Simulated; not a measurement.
**LiPd7: which magnetic order is lowest**

A self-consistent run ends on one state, which hangs on the start. Several orders of LiPd7 are therefore started and their energies compared.

Method: PBE; plane-wave spin-polarised DFT, collinear, default PAW files, self-consistent single point.

## 1. Set-up

It takes space group Fm-3m (No. 225, cubic). The conventional cell has a = 7.771 Å, b = 7.771 Å, c = 7.771 Å, α = 90.00°, β = 90.00°, γ = 90.00°. Nearest to Li lie 12 Pd at 2.75 Å. Pd has 12 Pd at 2.75 Å nearest. Pd has 10 Pd at 2.75 Å and 2 Li at 2.75 Å nearest. Farther neighbours are not listed.

## 2. Order 1, typed as ferro +++++++

The density is converged from the given moments; the state reached depends on that start.

All moments start parallel, the simplest order.

File input.yaml:

```yaml
crystal:
  lattice:
    - [0.0, 3.88571957, 3.88571957]
    - [3.88571957, 0.0, 3.88571957]
    - [3.88571957, 3.88571957, 0.0]
  atoms:
    - { symbol: Li, position: [0.0, 0.0, 0.0] }
    - { symbol: Pd, position: [0.5, 0.5, 0.5], spin: 0.6 }
    - { symbol: Pd, position: [0.0, 0.0, 0.5], spin: 0.6 }
    - { symbol: Pd, position: [0.5, 0.0, 0.5], spin: 0.6 }
    - { symbol: Pd, position: [0.0, 0.5, 0.5], spin: 0.6 }
    - { symbol: Pd, position: [0.5, 0.5, 0.0], spin: 0.6 }
    - { symbol: Pd, position: [0.0, 0.5, 0.0], spin: 0.6 }
    - { symbol: Pd, position: [0.5, 0.0, 0.0], spin: 0.6 }
magnetization:
  spin_polarized: true
kpoints:
  mp_grid: { grid: [8, 8, 8] }
hamiltonian:
  xc: pbe
scf:
  occupations: { method: fermi_dirac, width: 0.15 }
checkpoint:
  write: ground.run
  compress: false
  write_wavefunctions: false
  write_every: 100000
```

Started as:

```sh
$ dft run input.yaml --threads 4 --pin off --max-ram 8192MiB --backend cpu --events-out ev --progress --plain --runs-dir out
```

Numbers of over 12 decimals in the logs are rounded to 6 here.

The program printed:

```text
band count auto-derived: 81 (N_el = 129.0; filled up to band 65; 80 by the electrons, moments and atoms)
Engine: dft, aarch64-unknown-linux-gnu
Pseudopotentials: kind: paw
Pseudopotential: Li, paw, valence charge 3, recommended cutoff 420 eV (normal), Li.paw
Pseudopotential: Pd, paw, valence charge 18, recommended cutoff 420 eV (normal), Pd.paw
Functional definition: PBE
  parameter kappa = 0.804
  parameter beta = 0.066725
  exchange = pbe_x(kappa = kappa, mu = beta*pi^2/3)
  correlation = pbe_c(beta = beta)
Crystal: 8 atoms, lattice volume = 117.340 Å³
Basis set: ecut = 420 eV, 2277 PW (Γ)
Bands: 81, of which v1, the nominal top of the filled ones, is band 65 counted from 1 (64 counted from 0)
Symmetry: 48 space group operations
Space group: Fm-3m (ITA 225), of the structure as read, at distance tolerance 4.9e-5 Å
Magnetic group: BNS 225.116 (UNI 1618), of the structure as read, at distance tolerance 4.9e-5 Å
k-points: 29 of 512
Non-local potential: Li, projectors of the file, l = 0: 3, l = 1: 2, l = 2: 1
Non-local potential: Pd, projectors of the file, l = 0: 2, l = 1: 2, l = 2: 2, l = 3: 1
PAW form: soft (Blöchl's): semilocal exchange-correlation on the pseudo side does not see the compensation charge
PAW one-centre angular grid: Li, 110 points (default); XC on 64 Gauss nodes
PAW one-centre angular grid: Pd, 590 points (default); XC on 64 Gauss nodes
Initial density: superposition of atomic densities (chi_scale 0.1, normalization cell, long waves kept (reshape's long-wave potential 0.00 eV rms))
Starting moments: Σ|m| = 4.2 μB on 7 of 8 sites
Initial wavefunctions: pseudopotential atomic-orbital guess
Functional: x = pbe(κ = 0.804, μ = 0.219515), c = pbe(β = 0.066725)
SCF iter   1: F=—  HF=-49027.142432 eV  |F-HF|=—  |Δ(HF+E_count)|=         —  Δρ=1.09e-1 (↑1.09e-1 ↓7.54e-2)  dr2=4.79e1  dr2_m=5.35e-1  M=1.880 μB ∫|m|=2.000 μB  β_m=0.30  ethr=3.10e-3  ⟨swp⟩=5.0  Hψ=16808  notcnv=0  defer=92
preconditioner: auto → Kerker (q_TF=auto, 2.772 Å⁻¹)  [metal: Δε(μ)=0.003 eV  Ē_g=8.704 eV  σ=0.150 eV  W_gap=0.01  n_scr=50 (ndim 8)  ℏωp=28.9 eV  f_vac=0.000  D(μ)=8.98/eV (n_scr^D=112)]
spin=Collinear: Kerker preconditioning applied to the charge; magnetization (m = ρ↑ − ρ↓) channel mixes plain (no charge-response kernel on spin).
SCF iter   2: F=—  HF=-49019.647195 eV  |F-HF|=—  |Δ(HF+E_count)|=    7.50e0  Δρ=6.17e-2 (↑6.17e-2 ↓3.90e-2)  dr2=1.44e1  dr2_m=3.09e-1  M=1.699 μB ∫|m|=1.840 μB  β_m=0.30  ethr=3.10e-3  ⟨swp⟩=2.2  Hψ=9362  notcnv=0  defer=288
spin-set hold released at iteration 2 (site moments show no strong build): the magnetisation degrees of freedom join the quasi-Newton model from the next iteration; the mixer history was kept
SCF iter   3: F=—  HF=-49016.551479 eV  |F-HF|=—  |Δ(HF+E_count)|=    3.10e0  Δρ=2.31e-2 (↑1.96e-2 ↓2.31e-2)  dr2=1.26e0  dr2_m=2.03e-1  M=1.479 μB ∫|m|=1.632 μB  β_m=0.30  ethr=3.10e-3  ⟨swp⟩=2.5  Hψ=8337  notcnv=0  defer=299
SCF iter   4: F=—  HF=-49016.455860 eV  |F-HF|=—  |Δ(HF+E_count)|=   9.56e-2  Δρ=1.87e-2 (↑1.34e-2 ↓1.87e-2)  dr2=6.39e-1  dr2_m=1.34e-1  M=1.270 μB ∫|m|=1.422 μB  β_m=0.65  ethr=9.78e-4  ⟨swp⟩=1.0  Hψ=5433  notcnv=0  defer=299
SCF iter   5: F=—  HF=-49016.365905 eV  |F-HF|=—  |Δ(HF+E_count)|=   9.00e-2  Δρ=5.07e-3 (↑4.57e-3 ↓5.07e-3)  dr2=6.48e-2  dr2_m=1.67e-2  M=0.596 μB ∫|m|=0.706 μB  β_m=0.82  ethr=4.95e-4  ⟨swp⟩=2.3  Hψ=8016  notcnv=0  defer=299
SCF iter   6: F=—  HF=-49016.361672 eV  |F-HF|=—  |Δ(HF+E_count)|=   4.23e-3  Δρ=1.96e-3 (↑1.39e-3 ↓1.96e-3)  dr2=7.26e-3  dr2_m=2.24e-3  M=0.232 μB ∫|m|=0.283 μB  β_m=0.91  ethr=5.02e-5  ⟨swp⟩=2.1  Hψ=6031  notcnv=0  defer=299
SCF iter   7: F=—  HF=-49016.361902 eV  |F-HF|=—  |Δ(HF+E_count)|=   2.30e-4  Δρ=5.23e-4 (↑5.23e-4 ↓4.72e-4)  dr2=8.10e-4  dr2_m=8.29e-5  M=0.045 μB ∫|m|=0.058 μB  β_m=0.96  ethr=5.63e-6  ⟨swp⟩=2.1  Hψ=6496  notcnv=0  defer=299
SCF iter   8: F=—  HF=-49016.362049 eV  |F-HF|=—  |Δ(HF+E_count)|=   1.47e-4  Δρ=1.65e-4 (↑1.15e-4 ↓1.65e-4)  dr2=5.70e-5  dr2_m=1.05e-5  M=0.015 μB ∫|m|=0.018 μB  β_m=0.98  ethr=6.28e-7  ⟨swp⟩=2.0  Hψ=6853  notcnv=0  defer=297
SCF iter   9: F=—  HF=-49016.362060 eV  |F-HF|=—  |Δ(HF+E_count)|=   1.04e-5  Δρ=4.54e-5 (↑4.54e-5 ↓4.05e-5)  dr2=8.55e-6  dr2_m=5.23e-7  M=0.003 μB ∫|m|=0.004 μB  β_m=0.99  ethr=4.42e-8  ⟨swp⟩=2.1  Hψ=6705  notcnv=0  defer=308
SCF iter  10: F=—  HF=-49016.362058 eV  |F-HF|=—  |Δ(HF+E_count)|=   1.35e-6  Δρ=1.85e-5 (↑1.85e-5 ↓1.32e-5)  dr2=6.62e-7  dr2_m=1.97e-7  M=0.002 μB ∫|m|=0.002 μB  β_m=0.99  ethr=6.63e-9  ⟨swp⟩=2.1  Hψ=5425  notcnv=0  defer=308
SCF iter  11: F=—  HF=-49016.362058 eV  |F-HF|=—  |Δ(HF+E_count)|=   2.21e-8  Δρ=8.85e-6 (↑3.38e-6 ↓8.85e-6)  dr2=1.07e-7  dr2_m=2.86e-8  M=0.001 μB ∫|m|=0.001 μB  β_m=1.00  ethr=7.75e-11  ⟨swp⟩=3.0  Hψ=10188  notcnv=0
SCF iter  12: F=—  HF=-49016.362058 eV  |F-HF|=—  |Δ(HF+E_count)|=   6.61e-9  Δρ=3.21e-6 (↑3.21e-6 ↓2.59e-6)  dr2=4.59e-8  dr2_m=1.22e-9  M=0.000 μB ∫|m|=0.000 μB  β_m=1.00  ethr=7.75e-11  ⟨swp⟩=2.0  Hψ=8689  notcnv=0
SCF iter  13: F=—  HF=-49016.362058 eV  |F-HF|=—  |Δ(HF+E_count)|=   1.62e-9  Δρ=1.39e-6 (↑1.19e-6 ↓1.39e-6)  dr2=1.03e-8  dr2_m=1.30e-10  M=0.000 μB ∫|m|=0.000 μB  β_m=0.95  ethr=3.56e-11  ⟨swp⟩=2.0  Hψ=8705  notcnv=0
SCF iter  14: F=-49016.362058 eV  HF=-49016.362058 eV  |F-HF|=4.66e-10  |Δ(HF+E_count)|=  5.97e-10  Δρ=3.37e-7 (↑2.98e-7 ↓3.37e-7)  dr2=5.95e-10  dr2_m=4.70e-12  M=0.000 μB ∫|m|=0.000 μB  ethr=8.00e-12  ⟨swp⟩=2.0  Hψ=8303  notcnv=0
SCF 1 converged in 14 iterations: F = -49016.362058 eV  dr2 = 5.95e-10
  greatest PAW one-centre occupation: 1.000 electrons in one spin orbital (limit 2), on the Li atom at site 0 (counted from 0), in its partial waves of l = 0
WARN: the starting moments were not kept: the SCF closed with an absolute magnetisation of 1.1e-5 μB, where they sum to 4.2 μB in size (7 sites). That is at most 0.1 of that sum. Measured as dr2_m measures the in/out step, that magnetisation stands 1.3e-11 eV from none, at or under the dr2_threshold of 1.0e-7 eV: it is no larger than a step whose dr2_m would equal this threshold. The system may hold no moment; this S [...]
SCF converged after 14 iterations
Magnetization: 0.0000 μB (64.5000 up, 64.5000 down)
Absolute magnetization: 0.0000 μB (∫|ρ↑−ρ↓|, with the PAW one-centre terms)
Spin contamination: 0.0000 ħ² per cell (⟨S²⟩ above its minimum at these occupations)
Per-site moments (μB) at R_I (Å): [(-1.5451621174187085e-7, 1.133393), (7.956038609187659e-7, 1.133393), (1.4868411342595142e-6, 1.133393), (1.486841134098632e-6, 1.133393), (1.4868411337891197e-6, 1.133393), (1.4868411338797243e-6, 1.133393), (1.4868411338600672e-6, 1.133393), (1.4868411342749967e-6, 1.133393)]
Free energy (F): -49016.362058 eV
Harris-Foulkes:  -49016.362058 eV  (|F-HF|=4.66e-10)
Internal energy: -49015.664774 eV  (E = F + TS)
E sigma→0 (E₀):  -49016.013416 eV
Entropy (-TS):   -0.697284 eV (-87.160 meV/atom)
Fermi energy:    17.608399 eV
--- Per-component energies (eV) ---
  E_band       = -1271.844496
  E_kinetic    = 3621.194339
  E_local      = -13975.699372  (includes V_loc(G=0)·N_el)
  E_nonlocal   = 1485.988666
  E_hartree    = 5706.697431
  E_xc         = -1192.873675
  E_vxc        = -1497.031863  (∫ρ·V_xc dr)
  E_paw        = -26272.985606  (= ΣΔE_a)
  E_vpaw       = -2319.693064  (= ΣTr[D̂ρ^β])
  E_aug_tail   = 0.001586  (compensation charges beyond the density's cutoff)
  E_ewald      = -18387.988144
  E_smearing   = -0.697284  (= −TS)
  E_closure    = -0.000000  (closes the sum)
  Σ components = -49016.362058   (vs F -49016.362058, Δ=0.00e0)
```

The job ended after 11 s (4 threads of Arm Neoverse V1, shared host; peak memory 0.72 GiB; 45 s of CPU time).

The site moment vanishes on all atoms.

The run ends non-magnetic by the rule used here (no moment over 0.15 μB; the largest is 0.000).

## 3. Start 2: antiferro q=(0,1/2,1/2) +−+−+−+−+−−+−+

Wavevectors q are in fractions of the reciprocal vectors of the first cell as typed.

Opposed moments come next; the k mesh has the same density, so that energies compare.

The cell is doubled to 16 atoms to hold this order.

File input.yaml:

```yaml
crystal:
  lattice:
    - [0.0, 3.88571957, 3.88571957]
    - [7.77143914, 0.0, 7.77143914]
    - [7.77143914, 3.88571957, 3.88571957]
  atoms:
    - { symbol: Li, position: [0.0, 0.0, 0.0] }
    - { symbol: Li, position: [0.0, 0.5, 0.0] }
    - { symbol: Pd, position: [0.5, 0.0, 0.5], spin: 0.6 }
    - { symbol: Pd, position: [0.5, 0.5, 0.5], spin: -0.6 }
    - { symbol: Pd, position: [0.0, 0.75, 0.5], spin: 0.6 }
    - { symbol: Pd, position: [0.0, 0.25, 0.5], spin: -0.6 }
    - { symbol: Pd, position: [0.5, 0.75, 0.5], spin: 0.6 }
    - { symbol: Pd, position: [0.5, 0.25, 0.5], spin: -0.6 }
    - { symbol: Pd, position: [0.0, 0.0, 0.5], spin: 0.6 }
    - { symbol: Pd, position: [0.0, 0.5, 0.5], spin: -0.6 }
    - { symbol: Pd, position: [0.5, 0.25, 0.0], spin: 0.6 }
    - { symbol: Pd, position: [0.5, 0.75, 0.0], spin: -0.6 }
    - { symbol: Pd, position: [0.0, 0.25, 0.0], spin: -0.6 }
    - { symbol: Pd, position: [0.0, 0.75, 0.0], spin: 0.6 }
    - { symbol: Pd, position: [0.5, 0.0, 0.0], spin: -0.6 }
    - { symbol: Pd, position: [0.5, 0.5, 0.0], spin: 0.6 }
magnetization:
  spin_polarized: true
kpoints:
  mp_grid: { grid: [8, 4, 8] }
hamiltonian:
  xc: pbe
scf:
  occupations: { method: fermi_dirac, width: 0.15 }
checkpoint:
  write: ground.run
  compress: false
  write_wavefunctions: false
  write_every: 100000
```

The program printed:

```text
basis.fft_grid_basis auto: the FFT boxes are laid along the combinations [[1, 0, 0], [0, 1, -1], [-1, 0, 1]] of the cell's own vectors, 5.495, 5.495 and 7.771 Å long. The dense box has 40×40×54 points. Along the cell's own vectors, as sized, it would have 40×75×64, 2.22 times as many. basis.fft_grid_basis: typed keeps the cell's own vectors: state it where this run's energies or levels are differenced outside the engine with another run's, or held beside a run that keeps those vectors.
[...]
Crystal: 16 atoms, lattice volume = 234.679 Å³
Basis set: ecut = 420 eV, 4549 PW (Γ), FFT grids on a1, a2−a3, −a1+a3
Bands: 162, of which v1, the nominal top of the filled ones, is band 129 counted from 1 (128 counted from 0)
Symmetry: 2 space group operations
[...]
k-points: 78 of 256 (time reversal used)
[...]
Starting moments: Σ|m| = 8.4 μB on 14 of 16 sites
Starting magnetic order: antiferromagnet; a translation exchanges its spin sublattices: spin-degenerate at every k-point
[...]
SCF iter   1: F=—  HF=-98054.176832 eV  |F-HF|=—  |Δ(HF+E_count)|=         —  Δρ=9.51e-2 (↑9.51e-2 ↓9.51e-2)  dr2=9.62e1  dr2_m=1.64e0  M=0.000 μB ∫|m|=2.827 μB  β_m=0.30  ethr=3.10e-3  ⟨swp⟩=5.0  Hψ=45340  notcnv=0  defer=473
[...]
SCF iter   8: F=—  HF=-98032.698714 eV  |F-HF|=—  |Δ(HF+E_count)|=   1.36e-2  Δρ=5.71e-3 (↑5.71e-3 ↓5.71e-3)  dr2=2.20e-3  dr2_m=6.89e-2  M=0.000 μB ∫|m|=0.585 μB  β_m=0.30  ethr=1.52e-6  ⟨swp⟩=2.7  Hψ=20458  notcnv=0  defer=1102
[...]
spin-set hold released at iteration 8 (site moments contracting): the magnetisation degrees of freedom join the quasi-Newton model from the next iteration; the mixer history was flushed
SCF iter   9: F=—  HF=-98032.707474 eV  |F-HF|=—  |Δ(HF+E_count)|=   8.76e-3  Δρ=4.55e-3 (↑4.55e-3 ↓4.55e-3)  dr2=1.51e-3  dr2_m=4.38e-2  M=0.000 μB ∫|m|=0.475 μB  β_m=0.58  ethr=8.51e-7  ⟨swp⟩=2.5  Hψ=17511  notcnv=0  defer=1102
[...]
SCF iter  19: F=-98032.724169 eV  HF=-98032.724169 eV  |F-HF|=1.09e-9  |Δ(HF+E_count)|=   1.46e-9  Δρ=4.40e-7 (↑4.40e-7 ↓4.40e-7)  dr2=1.45e-9  dr2_m=2.19e-10  M=0.000 μB ∫|m|=0.000 μB  ethr=7.35e-12  ⟨swp⟩=2.0  Hψ=21654  notcnv=0
SCF 1 converged in 19 iterations: F = -98032.724169 eV  dr2 = 1.45e-9
[...]
SCF converged after 19 iterations
Magnetization: 0.0000 μB (129.0000 up, 129.0000 down)
Absolute magnetization: 0.0000 μB (∫|ρ↑−ρ↓|, with the PAW one-centre terms)
[...]
Per-site moments (μB) at R_I (Å): [(-1.9779380524205828e-8, 1.133393), (1.9779380524205997e-8, 1.133393), (1.4258842418066819e-6, 1.133393), (-1.425884241806681e-6, 1.133393), (-1.5380375406731986e-6, 1.133393), (1.5380375406731978e-6, 1.133393), (-2.0672099962631318e-6, 1.133393), (2.067209996263132e-6, 1.133393), (7.309841330884002e-7, 1.133393), (-7.309841330883996e-7, 1.133393), (-1.5380375408936909e-6, 1.133393), (1.5380375408936923e-6, 1.133393), (-5.92507438320211e-6, 1.133393), (5.925074383202112e-6, 1.133393), (-7.309841333571571e-7, 1.133393), (7.309841333571572e-7, 1.133393)]
Free energy (F): -98032.724169 eV
[...]
Internal energy: -98031.329604 eV  (E = F + TS)
E sigma→0 (E₀):  -98032.026886 eV
Entropy (-TS):   -1.394565 eV (-87.160 meV/atom)
Fermi energy:    17.608420 eV
[...]
```

Run time: 2.6 min. Hardware: 4 threads; peak memory 3.2 GiB.

The site moment vanishes on all atoms.

The run ends non-magnetic by the rule used here (no moment over 0.15 μB; the largest is 0.000).

## 4. Order 3, typed as antiferro q=(1/2,1/2,0) +−+−+−+−−++−+−

A self-consistent run from these starting moments shows which magnetic state they lead to.

The cell is doubled to 16 atoms to hold this order.

This run holds the same structure in another cell (a 5.495 → 10.990 Å, b 10.990 → 9.518 Å, c 9.518 → 5.495 Å, α 30.0 → 54.7°, β 54.7 → 60.0°, γ 60.0 → 30.0°).

File input.yaml:

```yaml
crystal:
  lattice:
    - [0.0, 7.77143914, 7.77143914]
    - [3.88571957, 3.88571957, 7.77143914]
    - [3.88571957, 3.88571957, 0.0]
  atoms:
    - { symbol: Li, position: [0.0, 0.0, 0.0] }
    - { symbol: Li, position: [0.5, 0.0, 0.0] }
    - { symbol: Pd, position: [0.0, 0.5, 0.5], spin: 0.6 }
    - { symbol: Pd, position: [0.5, 0.5, 0.5], spin: -0.6 }
    - { symbol: Pd, position: [0.0, 0.0, 0.5], spin: 0.6 }
    - { symbol: Pd, position: [0.5, 0.0, 0.5], spin: -0.6 }
    - { symbol: Pd, position: [0.25, 0.0, 0.5], spin: 0.6 }
    - { symbol: Pd, position: [0.75, 0.0, 0.5], spin: -0.6 }
    - { symbol: Pd, position: [0.75, 0.5, 0.5], spin: 0.6 }
    - { symbol: Pd, position: [0.25, 0.5, 0.5], spin: -0.6 }
    - { symbol: Pd, position: [0.0, 0.5, 0.0], spin: -0.6 }
    - { symbol: Pd, position: [0.5, 0.5, 0.0], spin: 0.6 }
    - { symbol: Pd, position: [0.75, 0.5, 0.0], spin: 0.6 }
    - { symbol: Pd, position: [0.25, 0.5, 0.0], spin: -0.6 }
    - { symbol: Pd, position: [0.25, 0.0, 0.0], spin: 0.6 }
    - { symbol: Pd, position: [0.75, 0.0, 0.0], spin: -0.6 }
magnetization:
  spin_polarized: true
kpoints:
  mp_grid: { grid: [4, 8, 8] }
hamiltonian:
  xc: pbe
scf:
  occupations: { method: fermi_dirac, width: 0.15 }
checkpoint:
  write: ground.run
  compress: false
  write_wavefunctions: false
  write_every: 100000
```

The program printed:

```text
[...]
Crystal: 16 atoms, lattice volume = 234.679 Å³
Basis set: ecut = 420 eV, 4549 PW (Γ), FFT grids on a1−a2, a2−a3, a3
Bands: 162, of which v1, the nominal top of the filled ones, is band 129 counted from 1 (128 counted from 0)
Symmetry: 8 space group operations
[...]
k-points: 39 of 256 (time reversal used)
[...]
Free energy (F): -98032.724169 eV
[...]
Internal energy: -98031.329603 eV  (E = F + TS)
E sigma→0 (E₀):  -98032.026886 eV
Entropy (-TS):   -1.394565 eV (-87.160 meV/atom)
Fermi energy:    17.608422 eV
[...]
[key lines of the parts left out:]
SCF converged after 18 iterations
Magnetization: 0.0000 μB (129.0000 up, 129.0000 down)
```

Elapsed: 78 s, on 4 threads; peak memory 2.1 GiB; 5.1 min of CPU time.

The site moment vanishes on all atoms.

The run ends non-magnetic by the rule used here (no moment over 0.15 μB; the largest is 0.000).

## 5. Order 4, typed as antiferro q=(0,1/2,1/2) +−+−+−+−+−+−−+

This order needs a doubled cell of 16 atoms.

File input.yaml:

```yaml
crystal:
  lattice:
    - [0.0, 3.88571957, 3.88571957]
    - [7.77143914, 0.0, 7.77143914]
    - [7.77143914, 3.88571957, 3.88571957]
  atoms:
    - { symbol: Li, position: [0.0, 0.0, 0.0] }
    - { symbol: Li, position: [0.0, 0.5, 0.0] }
    - { symbol: Pd, position: [0.5, 0.0, 0.5], spin: 0.6 }
    - { symbol: Pd, position: [0.5, 0.5, 0.5], spin: -0.6 }
    - { symbol: Pd, position: [0.0, 0.75, 0.5], spin: 0.6 }
    - { symbol: Pd, position: [0.0, 0.25, 0.5], spin: -0.6 }
    - { symbol: Pd, position: [0.5, 0.75, 0.5], spin: 0.6 }
    - { symbol: Pd, position: [0.5, 0.25, 0.5], spin: -0.6 }
    - { symbol: Pd, position: [0.0, 0.0, 0.5], spin: 0.6 }
    - { symbol: Pd, position: [0.0, 0.5, 0.5], spin: -0.6 }
    - { symbol: Pd, position: [0.5, 0.25, 0.0], spin: 0.6 }
    - { symbol: Pd, position: [0.5, 0.75, 0.0], spin: -0.6 }
    - { symbol: Pd, position: [0.0, 0.25, 0.0], spin: 0.6 }
    - { symbol: Pd, position: [0.0, 0.75, 0.0], spin: -0.6 }
    - { symbol: Pd, position: [0.5, 0.0, 0.0], spin: -0.6 }
    - { symbol: Pd, position: [0.5, 0.5, 0.0], spin: 0.6 }
magnetization:
  spin_polarized: true
kpoints:
  mp_grid: { grid: [8, 4, 8] }
hamiltonian:
  xc: pbe
scf:
  occupations: { method: fermi_dirac, width: 0.15 }
checkpoint:
  write: ground.run
  compress: false
  write_wavefunctions: false
  write_every: 100000
```

The program printed:

```text
[...]
Crystal: 16 atoms, lattice volume = 234.679 Å³
Basis set: ecut = 420 eV, 4549 PW (Γ), FFT grids on a1, a2−a3, −a1+a3
Bands: 162, of which v1, the nominal top of the filled ones, is band 129 counted from 1 (128 counted from 0)
Symmetry: 8 space group operations
[...]
k-points: 39 of 256 (time reversal used)
[...]
Free energy (F): -98032.724169 eV
[...]
Internal energy: -98031.329603 eV  (E = F + TS)
E sigma→0 (E₀):  -98032.026886 eV
Entropy (-TS):   -1.394565 eV (-87.160 meV/atom)
Fermi energy:    17.608422 eV
[...]
[key lines of the parts left out:]
SCF converged after 18 iterations
Magnetization: 0.0000 μB (129.0000 up, 129.0000 down)
```

It took 77 s on 4 threads; peak memory 2.1 GiB; 5 min of CPU time.

The run ends non-magnetic by the rule used here (no moment over 0.15 μB; the largest is 0.000).

## 6. What came out

| Property | Result |
| --- | --- |
| lowest state found | non-magnetic |
| starts that kept a moment | 0 of 4 |

**Reading.** None of the 4 starts keeps a moment, so these runs find no magnetism at this level; orders in larger cells may still exist. The runs' energies spread over 0.0033 meV an atom.

**Limits.** Only free energies at a smearing of 0.15 eV are compared; with states at the Fermi level the differences shift at zero width. Only 1 distinct collinear end states were compared; further patterns, canted and longer-period orders are not in the ranking. The cell is a computed entry of a database, at its computed volume; whether it is the phase that this substance takes at low temperature was not checked, so the results belong to this structure alone.

[Logs and program files are shortened in this print: banners, set-up blocks, solver, clock and traceback lines can be left out without a mark of their own.]

[Logs are printed without paths, hosts, clocks, repeated set-up lines and the standing remarks that a program may print on its own settings, such as how far it seeks lower states.]

[Hosts, paths, dates, database ids (printed as entryN), source tags and the programs' standing remarks are cut or masked in the printed files.]

[Where a cell is said to come from a database of computed structures, the database is the Materials Project.]
